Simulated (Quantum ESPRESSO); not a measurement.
## PbI2 (P-3m1): phonons by level of theory

Aim: how far do the phonons of PbI2 (P-3m1) hang on the functional and the potentials?

Method: DFT LDA, scalar-relativistic, plane waves, PseudoDojo norm-conserving pseudopotentials, in Quantum ESPRESSO 7.5.

**1. Set-up**

The structure is trigonal, space group P-3m1 (No. 164). The conventional cell has a = 4.555 Å, b = 4.555 Å, c = 6.977 Å, α = 90.00°, β = 90.00°, γ = 120.00°. Pb has 6 I at 3.21 Å nearest. Nearest to I lie 3 Pb at 3.21 Å. Farther neighbours and most contacts between anions are not listed.

**2. A first look**

A cheap run with smearing and empty bands tells whether the crystal has a gap, which decides between fixed occupations and smearing later on.

Input file probe.in:

```
&control
   calculation = 'scf'
   prefix = 'x'
   outdir = './tmp'
   pseudo_dir = './pseudo'
   tprnfor = .true.
   tstress = .true.
   verbosity = 'high'
/
&system
   ibrav = 0
   nat = 3
   ntyp = 2
   ecutwfc = 70.0
   occupations = 'smearing'
   smearing = 'gaussian'
   degauss = 0.01
/
&electrons
   conv_thr = 1.0d-07
   mixing_beta = 0.7
   electron_maxstep = 100
/
ATOMIC_SPECIES
 Pb    207.2000  Pb.upf
 I     126.9045  I.upf
CELL_PARAMETERS angstrom
     4.555000000    0.000000000    0.000000000
    -2.277500000    3.944745714    0.000000000
     0.000000000    0.000000000    6.977000000
ATOMIC_POSITIONS crystal
 Pb     0.000000000   0.000000000   0.000000000
 I      0.333333333   0.666666667   0.265000000
 I      0.666666667   0.333333333   0.735000000
K_POINTS automatic
 6 6 4 0 0 0
```

Command:

```console
> OMP_NUM_THREADS=1 mpirun -n 4 pw.x -nk 4 -in probe.in > probe.out
```

What it wrote:

```text
[banners, grids, parts of the stress and lines that vanish by symmetry left out]
Program PWSCF v.7.5
     Message from routine setup:
     using ibrav=0 with symmetry is DISCOURAGED, use correct ibrav instead
[...]
kinetic-energy cutoff     =      70.0000  Ry
     charge density cutoff     =     280.0000  Ry
     scf convergence threshold =      1.0E-07
[...]
Exchange-correlation= SLA  PW   NOGX NOGC
                           (   1   4   0   0   0   0   0)
[...]
12 Sym. Ops., with inversion, found
[...]
(     0          1          0      )
                  (     0          0          1      )
[...]
(  0.0000000  1.0000000  0.0000000 )
                  (  0.0000000  0.0000000  1.0000000 )
[...]
(    -1         -1          0      )
                  (     0          0         -1      )
[...]
(    -1          0          0      )
                  (     0          0          1      )
[...]
( -0.8660254 -0.5000000  0.0000000 )
                  (  0.0000000  0.0000000  1.0000000 )
[...]
number of k points=    24  Gaussian smearing, width (Ry)=  0.0100
[...]
End of self-consistent calculation
[...]
the Fermi energy is     4.6544 ev
!    total energy              =    -192.71048458 Ry
[...]
convergence has been achieved in   6 iterations
[...]
atom    1 type  1   force =     0.00000000    0.00000000    0.00000000
     atom    2 type  2   force =     0.00000000    0.00000000   -0.00267051
     atom    3 type  2   force =     0.00000000    0.00000000    0.00267051
[...]
Total force =     0.003777     Total SCF correction =     0.000102
[...]
total   stress  (Ry/bohr**3)                   (kbar)     P=      -10.57
[...]
XML data file, charge density, pseudopotentials, collected wavefunctions

   JOB DONE.
```

Wall time 7 s (4 MPI ranks of Intel Xeon 6975P-C (Granite Rapids), shared host).

Read from the output:

```yaml
volume_per_atom: 41.79 Å³
pressure: -1.057 GPa
gap_on_the_k_mesh: 2.041 eV
```

A gap of 2.0 eV opens on this mesh, so the crystal is taken as an insulator; the start stands at -1.1 GPa.

**3. Relaxation**

The relaxation runs at a cutoff a fifth above that of the response, since stress converges more slowly with the basis than frequencies do. Forces and stress are brought to rest with tight thresholds.

Input file relax.in:

```
&control
   calculation = 'vc-relax'
   prefix = 'x'
   outdir = './tmp'
   pseudo_dir = './pseudo'
   tprnfor = .true.
   tstress = .true.
   forc_conv_thr = 2.0d-05
   etot_conv_thr = 1.0d-07
   nstep = 40
/
&system
   ibrav = 0
   nat = 3
   ntyp = 2
   ecutwfc = 84
   occupations = 'fixed'
   nbnd = 16
/
&electrons
   conv_thr = 1.0d-11
   mixing_beta = 0.7
   electron_maxstep = 100
/
&ions
/
&cell
   press_conv_thr = 0.2
/
ATOMIC_SPECIES
 Pb    207.2000  Pb.upf
 I     126.9045  I.upf
CELL_PARAMETERS angstrom
     4.555000000    0.000000000    0.000000000
    -2.277500000    3.944745714    0.000000000
     0.000000000    0.000000000    6.977000000
ATOMIC_POSITIONS crystal
 Pb     0.000000000   0.000000000   0.000000000
 I      0.333333333   0.666666667   0.265000000
 I      0.666666667   0.333333333   0.735000000
K_POINTS automatic
 6 6 4 0 0 0
```

Command:

```console
> OMP_NUM_THREADS=1 mpirun -n 4 pw.x -nk 4 -in relax.in > relax.out
```

What it wrote:

```text
[banners, grids, parts of the stress and lines that vanish by symmetry left out]
[banner, memory and clock lines left out]
Program PWSCF v.7.5

[...]
kinetic-energy cutoff     =      84.0000  Ry
     charge density cutoff     =     336.0000  Ry
     scf convergence threshold =      1.0E-11
[...]
energy convergence thresh.=      1.0E-07
     force convergence thresh. =      2.0E-05
     press convergence thresh. =      2.0E-01
     Exchange-correlation= SLA  PW   NOGX NOGC
                           (   1   4   0   0   0   0   0)
[...]
12 Sym. Ops., with inversion, found
[...]
number of k points=    24
[...]
End of self-consistent calculation
[...]
highest occupied, lowest unoccupied level (ev):     3.6403    5.6812
!    total energy              =    -192.71055769 Ry
[...]
convergence has been achieved in   9 iterations
[...]
atom    1 type  1   force =     0.00000000   -0.00000000    0.00000000
     atom    2 type  2   force =     0.00000000   -0.00000000   -0.00253421
     atom    3 type  2   force =    -0.00000000   -0.00000000    0.00253421
     Total force =     0.003584     Total SCF correction =     0.000001
[...]
total   stress  (Ry/bohr**3)                   (kbar)     P=      -10.49
[...]
number of bfgs steps    =   0
[...]
CELL_PARAMETERS (angstrom)
[...]
ATOMIC_POSITIONS (crystal)
Pb              -0.0000000000       -0.0000000000        0.0000000000
I                0.3333333330        0.6666666670        0.2648077906
I                0.6666666670        0.3333333330        0.7351922094
[...]
New effective cutoffs (rho, wfc):  337.08   84.30
[...]
End of self-consistent calculation
[...]
highest occupied, lowest unoccupied level (ev):     3.7037    5.7415
!    total energy              =    -192.71086600 Ry
[...]
convergence has been achieved in   7 iterations
[...]
atom    1 type  1   force =    -0.00000000   -0.00000000    0.00000000
     atom    2 type  2   force =     0.00000000    0.00000000   -0.00131924
     atom    3 type  2   force =    -0.00000000   -0.00000000    0.00131924
     Total force =     0.001866     Total SCF correction =     0.000005
[...]
total   stress  (Ry/bohr**3)                   (kbar)     P=       -8.91
[...]
number of bfgs steps    =   1
[...]
WARNING: bfgs curvature condition failed, Theta= 0.959
[...]
CELL_PARAMETERS (angstrom)
[...]
ATOMIC_POSITIONS (crystal)
Pb              -0.0000000000       -0.0000000000       -0.0000000000
[...]
New effective cutoffs (rho, wfc):  338.88   84.77
[...]
End of self-consistent calculation
[...]
highest occupied, lowest unoccupied level (ev):     3.8006    5.8329
!    total energy              =    -192.71122227 Ry
[...]
convergence has been achieved in   7 iterations
[...]
atom    1 type  1   force =     0.00000000    0.00000000    0.00000000
     atom    2 type  2   force =     0.00000000    0.00000000    0.00042798
     atom    3 type  2   force =    -0.00000000   -0.00000000   -0.00042798
     Total force =     0.000605     Total SCF correction =     0.000006
[...]
total   stress  (Ry/bohr**3)                   (kbar)     P=       -6.56
[...]
number of bfgs steps    =   2
[...]
CELL_PARAMETERS (angstrom)
[...]
ATOMIC_POSITIONS (crystal)
[...]
Total force =     0.000599     Total SCF correction =     0.000001
[...]
total   stress  (Ry/bohr**3)                   (kbar)     P=       -0.90
[...]
number of bfgs steps    =  16
[...]
highest occupied, lowest unoccupied level (ev):     4.5432    6.4543
!    total energy              =    -192.71232803 Ry
[...]
convergence has been achieved in   7 iterations
[...]
Total force =     0.000384     Total SCF correction =     0.000000
[...]
total   stress  (Ry/bohr**3)                   (kbar)     P=       -0.54
[...]
number of bfgs steps    =  17
[...]
highest occupied, lowest unoccupied level (ev):     4.5593    6.4679
!    total energy              =    -192.71233006 Ry
[...]
convergence has been achieved in   7 iterations
[...]
Total force =     0.000151     Total SCF correction =     0.000001
[...]
total   stress  (Ry/bohr**3)                   (kbar)     P=       -0.22
[...]
number of bfgs steps    =  18
[...]
New effective cutoffs (rho, wfc):  354.26   88.84
[...]
highest occupied, lowest unoccupied level (ev):     4.5694    6.4777
!    total energy              =    -192.71233056 Ry
[...]
convergence has been achieved in   7 iterations
[...]
atom    2 type  2   force =    -0.00000000   -0.00000000   -0.00000315
     atom    3 type  2   force =     0.00000000   -0.00000000    0.00000315
     Total force =     0.000004     Total SCF correction =     0.000001
[...]
total   stress  (Ry/bohr**3)                   (kbar)     P=       -0.01
[...]
number of bfgs steps    =  19
[...]
CELL_PARAMETERS (angstrom)
[...]
ATOMIC_POSITIONS (crystal)
[...]
New effective cutoffs (rho, wfc):  354.19   88.81
[...]
End of self-consistent calculation
[...]
highest occupied, lowest unoccupied level (ev):     4.5700    6.4787
!    total energy              =    -192.71233058 Ry
[...]
convergence has been achieved in   6 iterations
[...]
atom    1 type  1   force =     0.00000000    0.00000000   -0.00000000
     atom    2 type  2   force =     0.00000000    0.00000000    0.00000140
     atom    3 type  2   force =    -0.00000000   -0.00000000   -0.00000140
     Total force =     0.000002     Total SCF correction =     0.000000
[...]
total   stress  (Ry/bohr**3)                   (kbar)     P=        0.00
[...]
bfgs converged in  21 scf cycles and  20 bfgs steps
[...]
End of BFGS Geometry Optimization
     Final enthalpy           =    -192.7123305775 Ry
     File ./tmp/x.bfgs deleted, as requested
[...]
CELL_PARAMETERS (angstrom)
[...]
ATOMIC_POSITIONS (crystal)
[...]
I                0.3333333330        0.6666666670        0.2748013880
I                0.6666666670        0.3333333330        0.7251986120
[...]
Final scf calculation at the relaxed structure.
[...]
kinetic-energy cutoff     =      84.0000  Ry
     charge density cutoff     =     336.0000  Ry
     scf convergence threshold =      1.0E-13
[...]
press convergence thresh. =      2.0E-01
     Exchange-correlation= SLA  PW   NOGX NOGC
                           (   1   4   0   0   0   0   0)
[...]
12 Sym. Ops., with inversion, found
[...]
number of k points=    24
[...]
End of self-consistent calculation
[...]
highest occupied, lowest unoccupied level (ev):     4.5700    6.4787
!    total energy              =    -192.71230467 Ry
[...]
convergence has been achieved in  13 iterations
[...]
atom    1 type  1   force =    -0.00000000   -0.00000000    0.00000000
     atom    2 type  2   force =     0.00000000    0.00000000    0.00000508
     atom    3 type  2   force =    -0.00000000   -0.00000000   -0.00000508
     Total force =     0.000007     Total SCF correction =     0.000000
[...]
total   stress  (Ry/bohr**3)                   (kbar)     P=       -0.01
[...]
XML data file, charge density, pseudopotentials, collected wavefunctions
```

Elapsed: 3.1 min, on 4 MPI ranks; 12 min of CPU time.

The steps of the relaxation:

```tsv
step	energy less that of the first step (eV)	largest force (eV/Å)	pressure (GPa)	volume (Å³)
1	0.0000	0.0652	-1.05	125.36
2	-0.0042	0.0339	-0.89	124.70
3	-0.0090	0.0110	-0.66	123.70
4	-0.0135	0.0746	-0.31	122.23
5	-0.0152	0.1256	0.00	120.88
6	-0.0159	0.1310	0.07	120.45
7	-0.0172	0.1286	0.11	119.96
8	-0.0189	0.1170	0.14	119.39
9	-0.0210	0.0923	0.14	118.67
10	-0.0230	0.0464	0.11	117.78
11	-0.0235	0.0063	0.04	117.33
12	-0.0235	0.0022	0.01	117.43
13	-0.0236	0.0007	-0.01	117.53
14	-0.0236	0.0043	-0.04	117.65
15	-0.0237	0.0084	-0.07	117.77
16	-0.0239	0.0107	-0.09	117.81
17	-0.0240	0.0109	-0.09	117.77
18	-0.0241	0.0070	-0.05	117.56
19	-0.0241	0.0027	-0.02	117.41
20	-0.0241	0.0001	0.00	117.33
21	-0.0241	0.0000	0.00	117.33
22	-0.0238	0.0001	0.00	117.33
```

```tsv
conventional cell, symmetrised	before	after	change
a (Å)	4.555	4.470	-1.9 %
b (Å)	4.555	4.470	-1.9 %
c (Å)	6.977	6.782	-2.8 %
volume (Å³/atom)	41.79	39.11	-6.4 %
```

The atoms that moved most (Å, as changes of fractional coordinates times the final cell):

```tsv
atom	dx	dy	dz	length
I2	0.000	0.000	0.066	0.066
I3	0.000	0.000	-0.066	0.066
```

The relaxed structure:

```
Pb I
1.0
     4.46951    0.00000    0.00000
    -2.23475    3.87071    0.00000
     0.00000    0.00000    6.78207
Pb I
1 2
Direct
  0.00000 0.00000 0.00000
  0.33333 0.66667 0.27480
  0.66667 0.33333 0.72520
```

The last row of the table of steps is pw.x's closing run on a basis chosen anew for the final cell, so its energy can jump.

This step gave:

```yaml
volume_per_atom: 39.11 Å³
pressure: -0.001 GPa
gap_on_the_k_mesh: 1.909 eV
```

The volume changes by -6.4 % from the cell with which this run began.

**4. Ground state**

Perturbation theory inherits every error of the wavefunctions, so the threshold is set near the limit of the arithmetic. With a gap, occupations are fixed, which also allows the response to an electric field.

Input file scf.in:

```
&control
   calculation = 'scf'
   prefix = 'x'
   outdir = './tmp'
   pseudo_dir = './pseudo'
   tprnfor = .true.
   tstress = .true.
/
&system
   ibrav = 0
   nat = 3
   ntyp = 2
   ecutwfc = 70.0
   occupations = 'fixed'
   nbnd = 16
/
&electrons
   conv_thr = 1.0d-12
   mixing_beta = 0.7
   electron_maxstep = 100
/
ATOMIC_SPECIES
 Pb    207.2000  Pb.upf
 I     126.9045  I.upf
CELL_PARAMETERS angstrom
     4.469506211    0.000000000    0.000000000
    -2.234753106    3.870705921    0.000000000
     0.000000000    0.000000000    6.782067621
ATOMIC_POSITIONS crystal
 Pb     0.000000000   0.000000000   0.000000000
 I      0.333333333   0.666666667   0.274801388
 I      0.666666667   0.333333333   0.725198612
K_POINTS automatic
 6 6 4 0 0 0
```

Command:

```console
> OMP_NUM_THREADS=1 mpirun -n 4 pw.x -nk 4 -in scf.in > scf.out
```

What it wrote:

```text
[banners, grids, parts of the stress and lines that vanish by symmetry left out]
[banner, memory and clock lines left out]
Program PWSCF v.7.5

[...]
kinetic-energy cutoff     =      70.0000  Ry
     charge density cutoff     =     280.0000  Ry
     scf convergence threshold =      1.0E-12
[...]
Exchange-correlation= SLA  PW   NOGX NOGC
                           (   1   4   0   0   0   0   0)
[...]
12 Sym. Ops., with inversion, found
[...]
number of k points=    24
[...]
End of self-consistent calculation
[...]
highest occupied, lowest unoccupied level (ev):     4.5701    6.4788
!    total energy              =    -192.71222955 Ry
[...]
convergence has been achieved in  11 iterations
[...]
atom    1 type  1   force =     0.00000000    0.00000000    0.00000000
     atom    2 type  2   force =     0.00000000   -0.00000000    0.00000526
     atom    3 type  2   force =    -0.00000000   -0.00000000   -0.00000526
     Total force =     0.000007     Total SCF correction =     0.000002
[...]
total   stress  (Ry/bohr**3)                   (kbar)     P=        0.01
[...]
XML data file, charge density, pseudopotentials, collected wavefunctions
```

It took 9.5 s on 4 MPI ranks.

Numbers from this step:

| Item | Value |
| --- | --- |
| pressure | 0.001 GPa |

The cell stands at 0.001 GPa, close enough for phonons.

(Continued in part 2 of 5.)

[Host names and launcher messages were left out of these logs when they were recorded.]

[Logs are printed without paths, hosts, clocks, repeated set-up lines and the standing remarks that a program may print on its own settings, such as how far it seeks lower states.]

[Hosts, paths, dates, database ids (printed as entryN), source tags and the programs' standing remarks are cut or masked in the printed files.]
